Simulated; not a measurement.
**The substitutional impurity Cl_S in ZnS (F-43m) at charge 0**

Wanted: the geometry of Cl_S at charge 0 in ZnS (F-43m), and the states that it brings. We take a cell of 54 host atoms with 1 S taken out and 1 Cl put in.

Main program and level: unnamed code; plane-wave PAW DFT, r2SCAN; relaxation and single points of a defect supercell.

### 1. Set-up

The cell holds 54 atoms: 27 Zn, 26 S and 1 Cl. Cell: a = 11.435 Å, b = 11.435 Å, c = 11.435 Å, α = 60.0°, β = 60.0°, γ = 60.0°. It derives from ZnS (space group F-43m). Nearest the centre at fractional (0.250, 0.583, 0.583): Cl10 at 0.00 Å, Zn35 at 2.33 Å, Zn17 at 2.33 Å, Zn29 at 2.33 Å, Zn33 at 2.33 Å, S16 at 3.81 Å, S12 at 3.81 Å, S52 at 3.81 Å.

Structure file:

```xyz
54
Lattice="0.0000 8.0855 8.0855 8.0855 0.0000 8.0855 8.0855 8.0855 0.0000" Properties=species:S:1:pos:R:3 pbc="T T T"
Zn    0.0000    0.0000    0.0000
S     4.0427    4.0427    4.0427
Zn    2.6952    2.6952    0.0000
S     6.7379    6.7379    4.0427
Zn    5.3903    5.3903    0.0000
S     9.4331    9.4331    4.0427
Zn    2.6952    0.0000    2.6952
S     6.7379    4.0427    6.7379
Zn    5.3903    2.6952    2.6952
Cl    9.4331    6.7379    6.7379
Zn    8.0855    5.3903    2.6952
S    12.1282    9.4331    6.7379
Zn    5.3903    0.0000    5.3903
S     9.4331    4.0427    9.4331
Zn    8.0855    2.6952    5.3903
S    12.1282    6.7379    9.4331
Zn   10.7806    5.3903    5.3903
S    14.8234    9.4331    9.4331
Zn    0.0000    2.6952    2.6952
S     4.0427    6.7379    6.7379
Zn    2.6952    5.3903    2.6952
S     6.7379    9.4331    6.7379
Zn    5.3903    8.0855    2.6952
S     9.4331   12.1282    6.7379
Zn    2.6952    2.6952    5.3903
S     6.7379    6.7379    9.4331
Zn    5.3903    5.3903    5.3903
S     9.4331    9.4331    9.4331
Zn    8.0855    8.0855    5.3903
S    12.1282   12.1282    9.4331
Zn    5.3903    2.6952    8.0855
S     9.4331    6.7379   12.1282
Zn    8.0855    5.3903    8.0855
S    12.1282    9.4331   12.1282
Zn   10.7806    8.0855    8.0855
S    14.8234   12.1282   12.1282
Zn    0.0000    5.3903    5.3903
S     4.0427    9.4331    9.4331
Zn    2.6952    8.0855    5.3903
S     6.7379   12.1282    9.4331
Zn    5.3903   10.7806    5.3903
S     9.4331   14.8234    9.4331
Zn    2.6952    5.3903    8.0855
S     6.7379    9.4331   12.1282
Zn    5.3903    8.0855    8.0855
S     9.4331   12.1282   12.1282
Zn    8.0855   10.7806    8.0855
S    12.1282   14.8234   12.1282
Zn    5.3903    5.3903   10.7806
S     9.4331    9.4331   14.8234
Zn    8.0855    8.0855   10.7806
S    12.1282   12.1282   14.8234
Zn   10.7806   10.7806   10.7806
S    14.8234   14.8234   14.8234
```

The host's dielectric constants go in as inputs: 6.09 for the electrons alone, 9.21 with the ions, computed on the host (DFPT, PBEsol, on the r2SCAN cell), and a cell off the functional's own equilibrium shifts the ionic part.

The cell's shortest repeat is 11.4 Å.

The run is spin-polarised, with the moment locked to 1 μB.

### 2. Relaxation, r2SCAN

Random displacements of about 0.05 Å break the site symmetry at the start, so that the relaxation can reach a distorted minimum if there is one. Forces are taken at one point at (¼, ¼, ¼). The electron count is odd, so at least one spin is unpaired; this run locks the moment at 1 μB.

The input, q0_M1.relax/input.yaml:

```yaml
crystal:
  lattice:
    - [0.0, 2.69516123, 2.69516123]
    - [2.69516123, 0.0, 2.69516123]
    - [2.69516123, 2.69516123, 0.0]
  atoms:
    - { symbol: Zn, position: [0.0, 0.0, 0.0] }
    - { symbol: S, position: [0.75, 0.75, 0.75] }
  supercell: [3, 3, 3]
  defects: [{ substitution: { at: 9, symbol: Cl } }]
basis:
  ecutwfc: 500
  xc_grid: 2
hamiltonian:
  xc: r2scan
  pseudopotentials: { kind: paw, paw: { folder: soft_1 } }
kpoints:
  mp_grid: { grid: [1, 1, 1], shift: [0.25, 0.25, 0.25] }
magnetization:
  spin_polarized: true
  initial_magnetization: 1
  spin_locking: { lock_magnetization: hard }
scf:
  occupations: { method: fixed }
  max_iter: 100
output:
  forces: true
  charged_corrections: { epsilon: 6.09, static_epsilon: 9.21 }
relax:
  f_tol: 0.02
  max_steps: 80
  random_displacement: { amplitude: 0.05, seed: 7727 }
checkpoint:
  write: "../q0_M1.relax.run"
  compress: false
  write_wavefunctions: true
  write_every: 100000
```

On the command line:

```console
$ dft run input.yaml --threads 4 --pin off --max-ram 15073MiB --backend cpu --events-out ev --progress --plain --runs-dir out
```

Numbers of over 12 decimals in the logs are rounded to 6 here.

The program printed:

```text
[... repeated set-up lines and file paths are left out, and long positions are rounded to six places ...]
Warning: This run holds its total moment fixed (magnetization.spin_locking.lock_magnetization: hard) and mixes its density by anderson or broyden (scf.mixing.algorithm, typed or taken by auto). [...]
Engine: dft, aarch64-unknown-linux-gnu
Pseudopotentials: kind: paw
Pseudopotential: Zn, paw, valence charge 12, recommended cutoff 500 eV (meta_gga), soft_1/Zn.paw
Pseudopotential: S, paw, valence charge 6, recommended cutoff 500 eV (meta_gga), soft_1/S.paw
Pseudopotential: Cl, paw, valence charge 7, recommended cutoff 500 eV (meta_gga), soft_1/Cl.paw
Functional definition: r2SCAN
  parameter k0 = 0.174
  parameter k1 = 0.065
  parameter a1 = 4.9479
  exchange = r2scan_x(k0 = k0, k1 = k1, a1 = a1)
  correlation = r2scan_c
Crystal: 54 atoms, lattice volume = 1057.178 Å³
Basis set: ecut = 500 eV, 26813 PW (Γ), exchange–correlation on 180×180×180 points (8 copies of the dense FFT grid, shifted against one another)
Bands: 298, of which v1, the nominal top of the filled ones, is band 244 counted from 1 (243 counted from 0)
Symmetry: 1 space group operations
k-points: 1
Non-local potential: Zn, projectors of the file, l = 0: 2, l = 1: 2, l = 2: 3, l = 3: 1
Non-local potential: S, projectors of the file, l = 0: 2, l = 1: 2, l = 2: 1
Non-local potential: Cl, projectors of the file, l = 0: 2, l = 1: 2, l = 2: 1
PAW form: soft (Blöchl's): semilocal exchange-correlation on the pseudo side does not see the compensation charge
PAW frozen core: Zn, regenerated for the run's functional (the file was generated under x = pbe(κ = 0.804, μ = 0.219515), c = pbe(β = 0.066725))
PAW frozen core: S, regenerated for the run's functional (the file was generated under x = pbe(κ = 0.804, μ = 0.219515), c = pbe(β = 0.066725))
PAW frozen core: Cl, regenerated for the run's functional (the file was generated under x = pbe(κ = 0.804, μ = 0.219515), c = pbe(β = 0.066725))
PAW one-centre angular grid: Zn, 590 points (default); XC on 160 Gauss nodes
PAW one-centre angular grid: S, 302 points (default); XC on 160 Gauss nodes
PAW one-centre angular grid: Cl, 302 points (default); XC on 160 Gauss nodes
Initial density: superposition of atomic densities (chi_scale 0.1, normalization cell, long waves kept (reshape's long-wave potential 0.22 eV rms))
Starting moments: Σ|m| = 1 μB on 54 of 54 sites
Initial wavefunctions: pseudopotential atomic-orbital guess
Functional: x = r2scan, c = r2scan; τ floored in thin density (d = 2e-4 eV/Å³)
SCF iter   1: F=—  HF=-114481.001172 eV  |F-HF|=—  |Δ(HF+E_count)|=         —  Δρ=2.95e-2 (↑2.73e-2 ↓2.95e-2)  dr2=2.92e1  dr2_τ=1.33e-1  dr2_m=1.62e-2  M=1.000 μB ∫|m|=1.000 μB  β_m=1.20  ethr=3.10e-3  ⟨swp⟩=5.0  Hψ=2186  notcnv=0  defer=98
preconditioner: auto → Resta (q_TF=auto, 2.398 Å⁻¹)  ε∞=5.4  [insulator: Δε(μ)=0.772 eV  Ē_g=12.037 eV  n_scr=258 (ndim 8)  ℏωp=25.2 eV  f_vac=0.000  ε∞_Penn≈5.4]
spin=Collinear: Resta preconditioning applied to the charge; magnetization (m = ρ↑ − ρ↓) channel mixes plain (no charge-response kernel on spin).
SCF iter   2: F=—  HF=-114477.344438 eV  |F-HF|=—  |Δ(HF+E_count)|=    3.66e0  Δρ=1.63e-2 (↑1.63e-2 ↓1.61e-2)  dr2=1.21e1  dr2_τ=1.50e-2  dr2_m=3.02e-4  M=1.000 μB ∫|m|=1.030 μB  β_m=1.20  ethr=3.10e-3  ⟨swp⟩=3.0  Hψ=1152  notcnv=0  defer=104  κ⁻¹=1.0e0(r=1)
SCF iter   3: F=—  HF=-114475.705695 eV  |F-HF|=—  |Δ(HF+E_count)|=    1.64e0  Δρ=5.48e-3 (↑5.48e-3 ↓5.45e-3)  dr2=1.66e0  dr2_τ=3.68e-3  dr2_m=1.59e-3  M=1.000 μB ∫|m|=1.073 μB  β_m=1.20  ethr=2.49e-3  ⟨swp⟩=3.5  Hψ=1003  notcnv=0  defer=104  κ⁻¹=3.3e-2(r=2)
SCF iter   4: F=—  HF=-114475.556838 eV  |F-HF|=—  |Δ(HF+E_count)|=   1.49e-1  Δρ=2.93e-3 (↑2.74e-3 ↓2.93e-3)  dr2=3.12e-1  dr2_τ=1.69e-3  dr2_m=9.20e-4  M=1.000 μB ∫|m|=1.104 μB  β_m=1.20  ethr=3.42e-4  ⟨swp⟩=4.5  Hψ=1114  notcnv=0  defer=104  κ⁻¹=6.5e-3(r=3)
SCF iter   5: F=—  HF=-114475.580484 eV  |F-HF|=—  |Δ(HF+E_count)|=   2.36e-2  Δρ=1.61e-3 (↑1.61e-3 ↓1.55e-3)  dr2=1.05e-1  dr2_τ=4.19e-4  dr2_m=2.38e-4  M=1.000 μB ∫|m|=1.097 μB  β_m=1.20  ethr=6.41e-5  ⟨swp⟩=3.0  Hψ=991  notcnv=0  defer=105  κ⁻¹=3.9e-3(r=4)
SCF iter   6: F=—  HF=-114475.598298 eV  |F-HF|=—  |Δ(HF+E_count)|=   1.78e-2  Δρ=6.17e-4 (↑5.45e-4 ↓6.17e-4)  dr2=1.11e-2  dr2_τ=7.78e-5  dr2_m=6.38e-5  M=1.000 μB ∫|m|=1.099 μB  β_m=1.20  ethr=2.17e-5  ⟨swp⟩=3.0  Hψ=1068  notcnv=0  defer=105  κ⁻¹=1.7e-4(r=5)
SCF iter   7: F=—  HF=-114475.598015 eV  |F-HF|=—  |Δ(HF+E_count)|=   2.83e-4  Δρ=4.37e-4 (↑4.37e-4 ↓3.98e-4)  dr2=5.11e-3  dr2_τ=2.62e-5  dr2_m=1.81e-5  M=1.000 μB ∫|m|=1.099 μB  β_m=1.20  ethr=2.28e-6  ⟨swp⟩=2.5  Hψ=990  notcnv=0  defer=105  κ⁻¹=7.9e-5(r=6)
SCF iter   8: F=—  HF=-114475.599727 eV  |F-HF|=—  |Δ(HF+E_count)|=   1.71e-3  Δρ=1.41e-4 (↑1.41e-4 ↓1.14e-4)  dr2=5.97e-4  dr2_τ=3.92e-6  dr2_m=6.92e-6  M=1.000 μB ∫|m|=1.097 μB  β_m=1.20  ethr=1.05e-6  ⟨swp⟩=2.5  Hψ=1041  notcnv=0  defer=105  κ⁻¹=7.8e-6(r=7)
SCF iter   9: F=—  HF=-114475.600007 eV  |F-HF|=—  |Δ(HF+E_count)|=   2.80e-4  Δρ=1.13e-4 (↑1.09e-4 ↓1.13e-4)  dr2=2.72e-4  dr2_τ=8.49e-7  dr2_m=3.29e-7  M=1.000 μB ∫|m|=1.097 μB  β_m=1.20  ethr=1.23e-7  ⟨swp⟩=2.0  Hψ=985  notcnv=0  defer=105  κ⁻¹=1.5e-6(r=8)
SCF iter  10: F=—  HF=-114475.600071 eV  |F-HF|=—  |Δ(HF+E_count)|=   6.34e-5  Δρ=3.10e-5 (↑3.10e-5 ↓2.94e-5)  dr2=3.30e-5  dr2_τ=1.60e-7  dr2_m=5.30e-7  M=1.000 μB ∫|m|=1.097 μB  β_m=1.20  ethr=5.58e-8  ⟨swp⟩=2.0  Hψ=945  notcnv=0  defer=105  κ⁻¹=8.2e-7(r=8)
SCF iter  11: F=—  HF=-114475.600029 eV  |F-HF|=—  |Δ(HF+E_count)|=   4.17e-5  Δρ=1.71e-5 (↑1.69e-5 ↓1.71e-5)  dr2=6.03e-6  dr2_τ=3.53e-8  dr2_m=6.47e-8  M=1.000 μB ∫|m|=1.097 μB  β_m=1.20  ethr=2.05e-9  ⟨swp⟩=4.0  Hψ=2011  notcnv=0  κ⁻¹=1.9e-6(r=8)
SCF iter  12: F=-114475.600046 eV  HF=-114475.600040 eV  |F-HF|=6.59e-6  |Δ(HF+E_count)|=   1.09e-5  Δρ=1.30e-5 (↑1.30e-5 ↓1.27e-5)  dr2=2.20e-6  dr2_τ=1.21e-8  dr2_m=4.23e-8  M=1.000 μB ∫|m|=1.097 μB  ethr=1.24e-9  ⟨swp⟩=4.0  Hψ=1717  notcnv=0
SCF 1 converged in 12 iterations: F = -114475.600046 eV  dr2 = 2.20e-6
  greatest PAW one-centre occupation: 0.985 electrons in one spin orbital (limit 2), on the Zn atom at site 34 (counted from 0), in its partial waves of l = 2
relax step   1: F+E_penalty+E_count = -114475.60004632 eV  Δ(F+E_penalty+E_count) = +0.000e0 eV  max|allowed force component| = 1.068e0 eV/Å  Δτ_max = 0.0000 Å  (12 SCF iters, dr2 threshold 1.00e-5 eV, accepted)
[... the SCF cycles and remarks between the steps are left out from here to the last step ...]
relax step   2: F+E_penalty+E_count = -114476.27547576 eV  Δ(F+E_penalty+E_count) = -6.754e-1 eV  max|allowed force component| = 6.236e-1 eV/Å  Δτ_max = 0.0803 Å  (7 SCF iters, dr2 threshold 7.13e-5 eV, accepted)
relax step   3: F+E_penalty+E_count = -114476.60103417 eV  Δ(F+E_penalty+E_count) = -3.256e-1 eV  max|allowed force component| = 6.991e-2 eV/Å  Δτ_max = 0.1325 Å  (9 SCF iters, dr2 threshold 2.43e-5 eV, accepted)
relax step   4: F+E_penalty+E_count = -114476.60350022 eV  Δ(F+E_penalty+E_count) = -2.466e-3 eV  max|allowed force component| = 3.661e-2 eV/Å  Δτ_max = 0.0276 Å  (11 SCF iters, accepted)
relax step   5: F+E_penalty+E_count = -114476.60424136 eV  Δ(F+E_penalty+E_count) = -7.411e-4 eV  max|allowed force component| = 2.401e-2 eV/Å  Δτ_max = 0.0220 Å  (9 SCF iters, accepted)
SCF iter   1: F=—  HF=-114476.603267 eV  |F-HF|=—  |Δ(HF+E_count)|=         —  Δρ=1.28e-4 (↑1.15e-4 ↓1.28e-4)  dr2=3.95e-4  dr2_τ=3.69e-4  dr2_m=9.42e-7  M=1.000 μB ∫|m|=1.077 μB  β_m=1.20  ethr=9.55e-7  ⟨swp⟩=5.5  Hψ=1486  notcnv=0  defer=105
SCF iter   2: F=—  HF=-114476.604413 eV  |F-HF|=—  |Δ(HF+E_count)|=   1.15e-3  Δρ=8.03e-5 (↑8.03e-5 ↓7.80e-5)  dr2=1.38e-4  dr2_τ=6.09e-7  dr2_m=5.21e-8  M=1.000 μB ∫|m|=1.077 μB  β_m=1.20  ethr=8.11e-8  ⟨swp⟩=2.5  Hψ=1143  notcnv=0  defer=105  κ⁻¹=1.0e0(r=1)
SCF iter   3: F=—  HF=-114476.604408 eV  |F-HF|=—  |Δ(HF+E_count)|=   5.19e-6  Δρ=5.13e-5 (↑4.99e-5 ↓5.13e-5)  dr2=5.84e-5  dr2_τ=1.78e-7  dr2_m=1.75e-8  M=1.000 μB ∫|m|=1.077 μB  β_m=1.20  ethr=2.83e-8  ⟨swp⟩=1.5  Hψ=498  notcnv=0  defer=99  κ⁻¹=3.5e-2(r=2)
SCF iter   4: F=—  HF=-114476.605059 eV  |F-HF|=—  |Δ(HF+E_count)|=   6.51e-4  Δρ=8.42e-6 (↑8.25e-6 ↓8.42e-6)  dr2=3.47e-6  dr2_τ=1.25e-8  dr2_m=2.37e-8  M=1.000 μB ∫|m|=1.077 μB  β_m=1.20  ethr=1.20e-8  ⟨swp⟩=2.5  Hψ=984  notcnv=0  defer=99  κ⁻¹=1.0e-3(r=3)
SCF iter   5: F=—  HF=-114476.605059 eV  |F-HF|=—  |Δ(HF+E_count)|=   2.89e-7  Δρ=6.26e-6 (↑6.24e-6 ↓6.26e-6)  dr2=2.07e-6  dr2_τ=4.31e-9  dr2_m=1.39e-9  M=1.000 μB ∫|m|=1.077 μB  β_m=1.20  ethr=7.13e-10  ⟨swp⟩=2.0  Hψ=928  notcnv=0  defer=99  κ⁻¹=4.3e-4(r=4)
SCF iter   6: F=—  HF=-114476.605060 eV  |F-HF|=—  |Δ(HF+E_count)|=   5.51e-7  Δρ=1.90e-6 (↑1.78e-6 ↓1.90e-6)  dr2=2.25e-7  dr2_τ=2.37e-9  dr2_m=2.41e-9  M=1.000 μB ∫|m|=1.077 μB  β_m=1.20  ethr=4.26e-10  ⟨swp⟩=2.0  Hψ=984  notcnv=0  defer=99  κ⁻¹=7.1e-5(r=5)
SCF iter   7: F=—  HF=-114476.605060 eV  |F-HF|=—  |Δ(HF+E_count)|=   7.52e-9  Δρ=1.51e-6 (↑1.51e-6 ↓1.46e-6)  dr2=1.23e-7  dr2_τ=4.12e-10  dr2_m=3.02e-10  M=1.000 μB ∫|m|=1.077 μB  β_m=1.20  ethr=2.05e-11  ⟨swp⟩=4.0  Hψ=1820  notcnv=0  κ⁻¹=2.6e-5(r=6)
SCF iter   8: F=-114476.605060 eV  HF=-114476.605060 eV  |F-HF|=5.68e-9  |Δ(HF+E_count)|=   2.56e-8  Δρ=4.16e-7 (↑4.03e-7 ↓4.16e-7)  dr2=5.73e-9  dr2_τ=5.29e-11  dr2_m=2.58e-10  M=1.000 μB ∫|m|=1.077 μB  ethr=2.05e-11  ⟨swp⟩=4.0  Hψ=2009  notcnv=0
SCF 6 converged in 8 iterations: F = -114476.605060 eV  dr2 = 5.73e-9
relax step   6: F+E_penalty+E_count = -114476.60505963 eV  Δ(F+E_penalty+E_count) = -8.183e-4 eV  max|allowed force component| = 6.642e-3 eV/Å  Δτ_max = 0.0052 Å  (8 SCF iters, accepted)
NSCF: frozen V_eff on 1 k-points
the band table was solved once a step of the walk had ended and its energy, with any forces and stress, was formed, with the checks that follow a solve (2682 applications of the Hamiltonian). They found nothing against the state; [...]
iter 1 solved again at ethr=1.18e-12 eV; its pass at ethr=3.10e-3 eV (dr2=5.75e-9 eV) is discarded
SCF iter   1: F=—  HF=-114476.605060 eV  |F-HF|=—  |Δ(HF+E_count)|=         —  Δρ=4.16e-7 (↑4.02e-7 ↓4.16e-7)  dr2=5.73e-9  dr2_τ=5.31e-11  dr2_m=2.58e-10  M=1.000 μB ∫|m|=1.077 μB  β_m=1.20  ethr=1.18e-12  ⟨swp⟩=2.0  Hψ=2143  notcnv=0
SCF iter   2: F=-114476.605060 eV  HF=-114476.605060 eV  |F-HF|=3.54e-9  |Δ(HF+E_count)|=   2.75e-9  Δρ=3.00e-7 (↑3.00e-7 ↓2.96e-7)  dr2=3.83e-9  dr2_τ=1.44e-11  dr2_m=8.48e-12  M=1.000 μB ∫|m|=1.077 μB  ethr=1.18e-12  ⟨swp⟩=2.0  Hψ=1091  notcnv=0
SCF 7 converged in 2 iterations: F = -114476.605060 eV  dr2 = 3.83e-9
NSCF: frozen V_eff on 1 k-points
the band table was solved once a step of the walk had ended and its energy, with any forces and stress, was formed, with the checks that follow a solve (1816 applications of the Hamiltonian). They found nothing against the state; [...]
SCF converged after 2 iterations
Stability not checked: this state was not tested for a lower state beside it, because the mixer in use, unlike msr1, does not test its closes by its own steps (another_mixer; see scf.mixing.algorithm and scf.lower_state_search)
Magnetization: 1.0000 μB (244.0000 up, 243.0000 down)
Absolute magnetization: 1.0921 μB (∫|ρ↑−ρ↓|, with the PAW one-centre terms)
Spin contamination: 0.0004 ħ² per cell (⟨S²⟩ above its minimum at these occupations)
Per-site moments (μB) at R_I (Å): [(0.00385018, 0.958661), (0.010915, 0.957002), (0.00520582, 0.955197), [... 51 left out ...]
Free energy (F): -114476.605060 eV
Harris-Foulkes:  -114476.605060 eV  (|F-HF|=3.54e-9)
Internal energy: -114476.605060 eV  (E = F + TS)
E sigma→0 (E₀):  -114476.605060 eV
Fermi energy:    8.610409 (↑ 8.610409, ↓ 5.528116) eV
--- Per-component energies (eV) ---
  E_band       = -44.930424
  E_kinetic    = 6859.547958
  E_local      = -61405.207241  (includes V_loc(G=0)·N_el)
  E_nonlocal   = 23241.562902
  E_hartree    = 23476.949222
  E_xc         = -4178.243630
  E_vxc        = -3834.193649  (∫ρ·V_xc dr)
  E_paw        = -68451.878489  (= ΣΔE_a)
  E_vpaw       = -12046.980910  (= ΣTr[D̂ρ^β])
  E_aug_tail   = 0.001903  (compensation charges beyond the density's cutoff)
  E_vtau       = 186.440112  (kinetic-family band-sum trace: ∫τ·v_τ [+ j·A + Jᵃ·Aᵃ] dr)
  E_ewald      = -34011.416688
  E_core_change = -7.920997  (= ΣΔE_core)
  E_smearing   = -0.000000  (= −TS)
  E_closure    = -0.000000  (closes the sum)
  Σ components = -114476.605060   (vs F -114476.605060, Δ=0.00e0)
--- Forces (eV/Å), atoms counted from 1 ---
  atom   1  Zn     0.00033316    -0.00000789     0.00000552
  atom   2  S      0.00130661     0.00096669     0.00100253
  [... 7 atoms left out ...]
  atom  10  Cl     0.00271875     0.00356414     0.00505225
  [... 1 atom left out ...]
  atom  12  S      0.00227892     0.00257563    -0.00166537
  [... 3 atoms left out ...]
  atom  16  S      0.00171852    -0.00119352     0.00148179
  atom  17  Zn     0.00423240    -0.00088503    -0.00035011
  [... 10 atoms left out ...]
  atom  28  S     -0.00121613     0.00119842     0.00121904
  atom  29  Zn    -0.00043531     0.00297642    -0.00015914
  [... 3 atoms left out ...]
  atom  33  Zn     0.00136778     0.00137495     0.00216050
  [... 1 atom left out ...]
  atom  35  Zn    -0.00661749    -0.00654012    -0.00583153
  [... 12 atoms left out ...]
  atom  48  S     -0.00256080     0.00069647     0.00176338
  [... 3 atoms left out ...]
  atom  52  S     -0.00336781     0.00241797     0.00018904
  [... 2 atoms left out ...]
  max |Σ_I F_I| component: 1.27e-3 eV/Å
--- Band table (eV) ---
  k-point 0 ↑: bands = ["-10.7443", "-8.0453", "-7.6784", "-7.5071", [... 290 left out ...] "12.8856", "12.8878", "12.8879", "12.9915"]
  k-point 0 ↓: bands = ["-10.7109", "-8.0247", "-7.6567", "-7.4847", [... 290 left out ...] "12.9189", "12.9212", "12.9213", "13.0196"]
--- Relaxed structure (6 steps of the walk, 6 accepted, 0 SCFs on fresh bases) ---
  F+E_penalty+E_count = -114476.60505963 eV   max|allowed force component| = 6.642e-3 eV/Å
  atoms:
    - { symbol: Zn, position: [-5.1306623773026964e-5, -1.9398874234747074e-6, 0.000258] }
    - { symbol: S, position: [0.249701, 0.250396, 0.250682] }
    [... 7 atoms left out ...]
    - { symbol: Cl, position: [0.250527, 0.584215, 0.584497] }
    [... 1 atom left out ...]
    - { symbol: S, position: [0.248991, 0.582651, 0.919003] }
    [... 3 atoms left out ...]
    - { symbol: S, position: [0.249006, 0.918738, 0.582924] }
    - { symbol: Zn, position: [-0.021664, 0.673946, 0.674206] }
    [... 10 atoms left out ...]
    - { symbol: S, position: [0.585087, 0.582657, 0.582926] }
    - { symbol: Zn, position: [0.340307, 0.311957, 0.674241] }
    [... 3 atoms left out ...]
    - { symbol: Zn, position: [0.340343, 0.674009, 0.312085] }
    [... 1 atom left out ...]
    - { symbol: Zn, position: [0.340349, 0.674001, 0.674284] }
    [... 12 atoms left out ...]
    - { symbol: S, position: [0.917022, 0.582747, 0.918802] }
    [... 3 atoms left out ...]
    - { symbol: S, position: [0.917019, 0.918552, 0.583002] }
    [... 2 atoms left out ...]
```

Run time: 8 min. Hardware: 4 threads of Arm Neoverse V1, shared host; peak memory 4.9 GiB; 32 min of CPU time.

The steps of the relaxation:

```
step  energy less that of the first step (eV)  largest force component (eV/Å)
   1                                   0.0000                          1.0679
   2                                  -0.6754                          0.6236
   3                                  -1.0010                          0.0699
   4                                  -1.0035                          0.0366
   5                                  -1.0042                          0.0240
   6                                  -1.0050                          0.0066
```

The atoms that moved most (Å, from the sites as typed, ahead of the random displacement, the mean shift of all atoms taken out):

```
atom      dx      dy      dz  length
Zn33  -0.118  -0.118   0.115   0.203
Zn29  -0.117   0.115  -0.117   0.202
Zn17   0.114  -0.117  -0.117   0.201
Zn35   0.115   0.115   0.115   0.200
Zn15   0.001  -0.023   0.001   0.023
Zn11   0.001   0.001  -0.023   0.023
 Zn7  -0.005  -0.005  -0.022   0.023
Zn45  -0.022  -0.005  -0.006   0.023
```

The largest force component ends at 0.0066 eV/Å, within the tolerance of 0.02 eV/Å. The energy fell by 1.01 eV, counted from the randomly displaced start.

Neighbours of Cl10 at the end:

```
atom  distance (Å)
Zn35         2.515
Zn17         2.541
Zn29         2.542
Zn33         2.543
 S12         3.807
 S16         3.808
 S28         3.808
 S48         3.818
 S52         3.818
  S6         3.818
 S22         3.819
 S14         3.819
 S26         3.819
  S4         3.830
 S46         3.830
  S8         3.831
```

[end of part 1 of 2]

[Logs are printed without paths, hosts, clocks, repeated set-up lines and the standing remarks that a program may print on its own settings, such as how far it seeks lower states.]

[Hosts, paths, dates, database ids (printed as entryN), source tags and the programs' standing remarks are cut or masked in the printed files.]

[A defect's name tells the site on which it was built; relaxed atoms can leave that site.]

[For some hosts the program warned that the k-mesh of the response run may be too coarse for force constants and the static dielectric constant; such warnings are not shown here.]
